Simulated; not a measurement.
# Cost against accuracy in the optics of CdS (Hawleyite)

Aim: to see which settings the spectrum of CdS (Hawleyite) depends on, and what each costs.

Method: DFT, PBE, plane-wave PAW, default files, scalar-relativistic, independent-particle optical response without local fields.

### 1. The starting structure

The structure is cubic, space group F-43m (No. 216). The conventional cell has a = 5.833 Å, b = 5.833 Å, c = 5.833 Å, α = 90.00°, β = 90.00°, γ = 90.00°. Cd has 4 S at 2.53 Å nearest. Nearest to S lie 4 Cd at 2.53 Å. Farther neighbours and most contacts between anions are not listed.

### 2. Spectrum

With the density converged, the vertical transitions are summed over the zone.

input.yaml

```yaml
crystal:
  lattice:
    - [0.0, 2.9165, 2.9165]
    - [2.9165, 0.0, 2.9165]
    - [2.9165, 2.9165, 0.0]
  atoms:
    - { symbol: Cd, position: [0.0, 0.0, 0.0] }
    - { symbol: S, position: [0.75, 0.75, 0.75] }
kpoints:
  mp_grid: { grid: [7, 7, 7] }
scf:
  occupations: { method: fixed }
hamiltonian:
  xc: pbe
  pseudopotentials: { kind: paw }
output:
  optics:
    e_range: [0, 22]
    de: 0.05
    sigma: 0.1
    nscf_kmesh: { grid: [10, 10, 10] }
    bands: { spectra_wanted_up_to: 22 }
```

Run with:

```console
> dft run input.yaml --threads 4 --pin off --max-ram 8192MiB --backend cpu --events-out ev --progress --plain --runs-dir out
```

Numbers of over 12 decimals in the logs are rounded to 6 here.

The log of the run:

```text
[...]
Crystal: 2 atoms, lattice volume = 49.615 Å³
Basis set: ecut = 420 eV, 941 PW (Γ)
Bands: 17, of which v1, the nominal top of the filled ones, is band 13 counted from 1 (12 counted from 0)
[...]
Space group: F-43m (ITA 216), of the structure as read, at distance tolerance 3.7e-5 Å
k-points: 20 of 343 (time reversal used)
[...]
preconditioner: auto → none  [insulator: Δε(μ)=1.140 eV  Ē_g=12.373 eV  n_scr=14 (ndim 8)  ℏωp=22.4 eV  f_vac=0.128  ε∞_Penn≈4.3]
[...]
SCF 1 converged in 8 iterations: F = -9157.807305 eV  dr2 = 3.32e-13
[...]
SCF converged after 8 iterations
Free energy (F): -9157.807305 eV
[...]
Fermi energy:    6.910637 eV
[...]
(head of the table of spectra)
# eps_inf(xx yy zz) = 6.508395 6.508395 6.508395
# eps_inf_bands = all
# eps_inf_summed_bands(xx yy zz) = 6.435573 6.435573 6.435573
# eps_inf_completed(xx yy zz) = 6.508395 6.508395 6.508395
# k_sum = mesh_cells
# eps2_relative_error = 0.0009
# eps_inf_relative_error = 0.0038
# f_sum_n_eff(xx yy zz) = 14.239455 14.239455 14.239455 of n_electrons = 26.000000
# f_sum_n_eff_momentum_only(xx yy zz) = 11.693930 11.693930 11.693930
# n_bands = 41
# n_bands_set_by = photon_energy
# valid_up_to_ev = 34.256141
# evaluated_top_ev = 137.950000
# all_electron_strengths = true
# band_completion = completed
# lanczos_steps = 6
# wanted_up_to_ev = 22.000000
# change_inside_cells = 0.0005 (estimated)
```

Wall time 7.5 s (4 threads of Arm Neoverse V2, shared host); peak memory 0.69 GiB; 28 s of CPU time.

Numbers from this step:

* electronic dielectric constant ε∞, mean over x, y and z (by symmetry where fewer were run): 6.508
* absorption onset, first axis (α over 10⁴ cm⁻¹, or the direct gap if that lies higher): 1.186 eV
* main peak of Im epsilon, first axis: 5.722 eV
* centre of weight of the strongest loss peak in the window: 15.87 eV
* photocurrent from vertical transitions in a film 500 nm thick on a perfect mirror (two passes), AM1.5G, no front reflection, all carriers collected: 40.07 mA/cm²
* least direct gap on the mesh: 1.145 eV
* bands summed: 41
* spectra valid up to: 34.26 eV
* program's estimate of the k-sum error in Im epsilon: 0.09 %
* electrons in the f-sum: 14.24

The Im ε, any direction has structure finer than the step of the table below, so its rows give means over 0.5 eV, whole bins alone (the curve runs from 0 to 22 eV). Peaks (eV: height): 3.85: 5.76, 5.70: 10.3, 7.00: 9.06, 7.65: 8.52.

The Im ε, any direction by photon energy; means over each step:

photon energy (eV), Im ε, any direction and a bar:
```
      0.5        0.0 
      1.0        0.1 
      1.5        1.2 ####
      2.0        1.6 #####
      2.5        1.8 ######
      3.0        2.2 ########
      3.5        3.5 ############
      4.0        5.4 ##################
      4.5        4.5 ################
      5.0        4.3 ###############
      5.5        7.7 ##########################
      6.0        8.8 ##############################
      6.5        6.8 #######################
      7.0        7.6 ##########################
      7.5        7.7 ##########################
      8.0        6.4 ######################
      8.5        3.7 #############
      9.0        2.5 #########
      9.5        2.0 #######
     10.0        1.6 #####
     10.5        1.7 ######
     11.0        1.7 ######
     11.5        1.8 ######
     12.0        1.2 ####
     12.5        1.2 ####
     13.0        0.9 ###
     13.5        0.8 ###
     14.0        1.0 ###
     14.5        1.1 ####
     15.0        0.7 ##
     15.5        0.6 ##
     16.0        0.6 ##
     16.5        0.5 ##
     17.0        0.5 ##
     17.5        0.6 ##
     18.0        0.4 #
     18.5        0.3 #
     19.0        0.5 ##
     19.5        0.7 ##
     20.0        0.6 ##
     20.5        0.5 ##
     21.0        0.4 #
     21.5        0.3 #
```

### 3. Sum at the mesh points, 10×10×10

Without k·p interpolation the sum runs over the mesh points alone, as most programs do it; it is cheaper and noisier.

Changes to input.yaml since step 2:

```diff
@@ -21,2 +21,3 @@
     nscf_kmesh: { grid: [10, 10, 10] }
+    kdotp_interpolation: "off"
     bands: { spectra_wanted_up_to: 22 }
```

The log of the run:

```text
[...]
Crystal: 2 atoms, lattice volume = 49.615 Å³
Basis set: ecut = 420 eV, 941 PW (Γ)
Bands: 17, of which v1, the nominal top of the filled ones, is band 13 counted from 1 (12 counted from 0)
[...]
k-points: 20 of 343 (time reversal used)
[...]
SCF 1 converged in 8 iterations: F = -9157.807305 eV  dr2 = 3.32e-13
[...]
SCF converged after 8 iterations
Free energy (F): -9157.807305 eV
[...]
Fermi energy:    6.910637 eV
[...]
(head of the table of spectra)
# eps_inf(xx yy zz) = 6.640389 6.640389 6.640389
# eps_inf_bands = all
# eps_inf_summed_bands(xx yy zz) = 6.567567 6.567567 6.567567
# eps_inf_completed(xx yy zz) = 6.640389 6.640389 6.640389
# k_sum = mesh_points (output.optics.kdotp_interpolation: off)
# eps_inf_relative_error = 0.0296
# f_sum_n_eff(xx yy zz) = 14.240956 14.240956 14.240956 of n_electrons = 26.000000
# f_sum_n_eff_momentum_only(xx yy zz) = 11.696698 11.696698 11.696698
# n_bands = 41
# n_bands_set_by = photon_energy
# valid_up_to_ev = 34.329137
# evaluated_top_ev = 137.850000
# all_electron_strengths = true
# band_completion = completed
# lanczos_steps = 6
# wanted_up_to_ev = 22.000000
```

Wall time 4.1 s (4 threads); peak memory 0.4 GiB; 14 s of CPU time.

This step gave:

```
electronic dielectric constant ε∞, mean over x, y and z (by symmetry where fewer were run) : 6.640
centre of weight of the strongest loss peak in the window                                  : 16.26 eV
spectra valid up to                                                                        : 34.33 eV
```

The sum runs over mesh points 0.19 Å⁻¹ apart with no interpolation, so peaks are partly noise of the mesh and static values carry its error.

The Im ε has structure finer than the step of the table below, so its rows give means over 0.5 eV, whole bins alone (the curve runs from 0 to 22 eV). Peaks (eV: height): base run 3.85: 5.76, 5.70: 10.3, 7.00: 9.06, 7.65: 8.52; sum at the mesh points, 10×10×10 3.85: 9.00, 4.25: 9.20, 5.20: 7.70, 6.00: 11.7, 6.25: 10.1, 7.00: 8.99, 7.60: 10.2.

The runs together. The Im ε by photon energy; means over each step:

```
photon energy (eV)  base run  sum at the mesh points, 10×10×10
               0.5         0                                 0
               1.0     0.136                             0.974
               1.5      1.19                             0.240
               2.0      1.57                              2.23
               2.5      1.83                              1.37
               3.0      2.25                              2.71
               3.5      3.47                              2.90
               4.0      5.39                              5.60
               4.5      4.54                              4.76
               5.0      4.34                              5.04
               5.5      7.66                              6.50
               6.0      8.77                              9.58
               6.5      6.82                              6.88
               7.0      7.60                              6.93
               7.5      7.69                              8.39
               8.0      6.43                              5.76
               8.5      3.67                              4.00
               9.0      2.52                              2.45
               9.5      1.99                              2.00
              10.0      1.60                              1.62
              10.5      1.67                              1.58
              11.0      1.66                              1.65
              11.5      1.76                              1.89
              12.0      1.21                              1.12
              12.5      1.19                              1.24
              13.0     0.906                             0.858
              13.5     0.795                             0.854
              14.0      1.02                             0.958
              14.5      1.10                              1.11
              15.0     0.710                             0.754
              15.5     0.621                             0.588
              16.0     0.639                             0.593
              16.5     0.531                             0.592
              17.0     0.514                             0.528
              17.5     0.562                             0.527
              18.0     0.382                             0.402
              18.5     0.320                             0.297
              19.0     0.464                             0.485
              19.5     0.652                             0.641
              20.0     0.597                             0.586
              20.5     0.484                             0.510
              21.0     0.403                             0.381
              21.5     0.320                             0.291
```

ε∞ goes from 6.51 to 6.64, the least direct gap stays at 1.15 eV and the centre of weight of the strongest loss peak goes from 15.9 to 16.3 eV, in 55 % of the base run's time.

### 4. Norm-conserving files

Norm-conserving potentials need a higher cutoff and treat the core region otherwise than PAW, so they check the potentials.

This step: DFT, PBE, plane waves, norm-conserving files, scalar-relativistic, independent-particle optical response without local fields.

Changes to input.yaml since step 3:

```diff
@@ -14,3 +14,3 @@
   xc: pbe
-  pseudopotentials: { kind: paw }
+  pseudopotentials: { kind: nc }
 output:
@@ -21,3 +21,2 @@
     nscf_kmesh: { grid: [10, 10, 10] }
-    kdotp_interpolation: "off"
     bands: { spectra_wanted_up_to: 22 }
```

The log of the run:

```text
[...]
Crystal: 2 atoms, lattice volume = 49.615 Å³
Basis set: ecut = 1071 eV, 3839 PW (Γ)
Bands: 17, of which v1, the nominal top of the filled ones, is band 13 counted from 1 (12 counted from 0)
[...]
k-points: 20 of 343 (time reversal used)
[...]
SCF 1 converged in 7 iterations: F = -5067.913928 eV  dr2 = 2.01e-8
[...]
SCF converged after 7 iterations
Free energy (F): -5067.913928 eV
[...]
Fermi energy:    6.986660 eV
[...]
(head of the table of spectra)
# eps_inf(xx yy zz) = 6.508455 6.508455 6.508455
# eps_inf_bands = all
# eps_inf_summed_bands(xx yy zz) = 6.438078 6.438078 6.438078
# eps_inf_completed(xx yy zz) = 6.508455 6.508455 6.508455
# k_sum = mesh_cells
# eps2_relative_error = 0.0010
# eps_inf_relative_error = 0.0038
# f_sum_n_eff(xx yy zz) = 14.528197 14.528197 14.528197 of n_electrons = 26.000000
# f_sum_n_eff_momentum_only(xx yy zz) = 17.478270 17.478270 17.478270
# n_bands = 42
# n_bands_set_by = photon_energy
# valid_up_to_ev = 34.924803
# evaluated_top_ev = 138.850000
# band_completion = completed
# lanczos_steps = 10
# wanted_up_to_ev = 22.000000
# change_inside_cells = 0.0005 (estimated)
```

Run time: 18 s. Hardware: 4 threads; peak memory 0.93 GiB; 70 s of CPU time.

Numbers from this step:

```
electronic dielectric constant ε∞, mean over x, y and z (by symmetry where fewer were run)                                                          : 6.508
main peak of Im epsilon, first axis                                                                                                                 : 5.723 eV
centre of weight of the strongest loss peak in the window                                                                                           : 15.89 eV
photocurrent from vertical transitions in a film 500 nm thick on a perfect mirror (two passes), AM1.5G, no front reflection, all carriers collected : 40.06 mA/cm²
bands summed                                                                                                                                        : 42
spectra valid up to                                                                                                                                 : 34.92 eV
program's estimate of the k-sum error in Im epsilon                                                                                                 : 0.1 %
electrons in the f-sum                                                                                                                              : 14.53
```

The Im ε has structure finer than the step of the table below, so its rows give means over 1 eV, whole bins alone (the curve runs from 0 to 22 eV). Peaks (eV: height): base run 3.9: 5.76, 5.7: 10.3, 7.0: 9.06, 7.7: 8.52; norm-conserving files 3.9: 5.74, 5.7: 10.2, 7.0: 9.06, 7.7: 8.54.

The runs together. Im ε against photon energy; means over each step:

```
photon energy (eV)  base run  norm-conserving files
                 1     0.326                  0.326
                 2      1.56                   1.56
                 3      2.32                   2.31
                 4      4.88                   4.87
                 5      4.77                   4.75
                 6      8.62                   8.61
                 7      7.10                   7.10
                 8      6.30                   6.34
                 9      2.60                   2.62
                10      1.68                   1.69
                11      1.70                   1.70
                12      1.34                   1.35
                13     0.941                  0.948
                14      1.00                   1.01
                15     0.752                  0.762
                16     0.621                  0.631
                17     0.522                  0.528
                18     0.398                  0.405
                19     0.478                  0.479
                20     0.580                  0.584
                21     0.411                  0.415
```

ε∞ stays at 6.51, the least direct gap stays at 1.15 eV, the onset stays at 1.19 eV and the main peak stays at 5.72 eV, at 2.4 times the base run's time.

(Part 1 of 2 ends here.)

[Logs are printed without paths, hosts, clocks, repeated set-up lines and the standing remarks that a program may print on its own settings, such as how far it seeks lower states.]

[Hosts, paths, dates, database ids (printed as entryN), source tags and the programs' standing remarks are cut or masked in the printed files.]
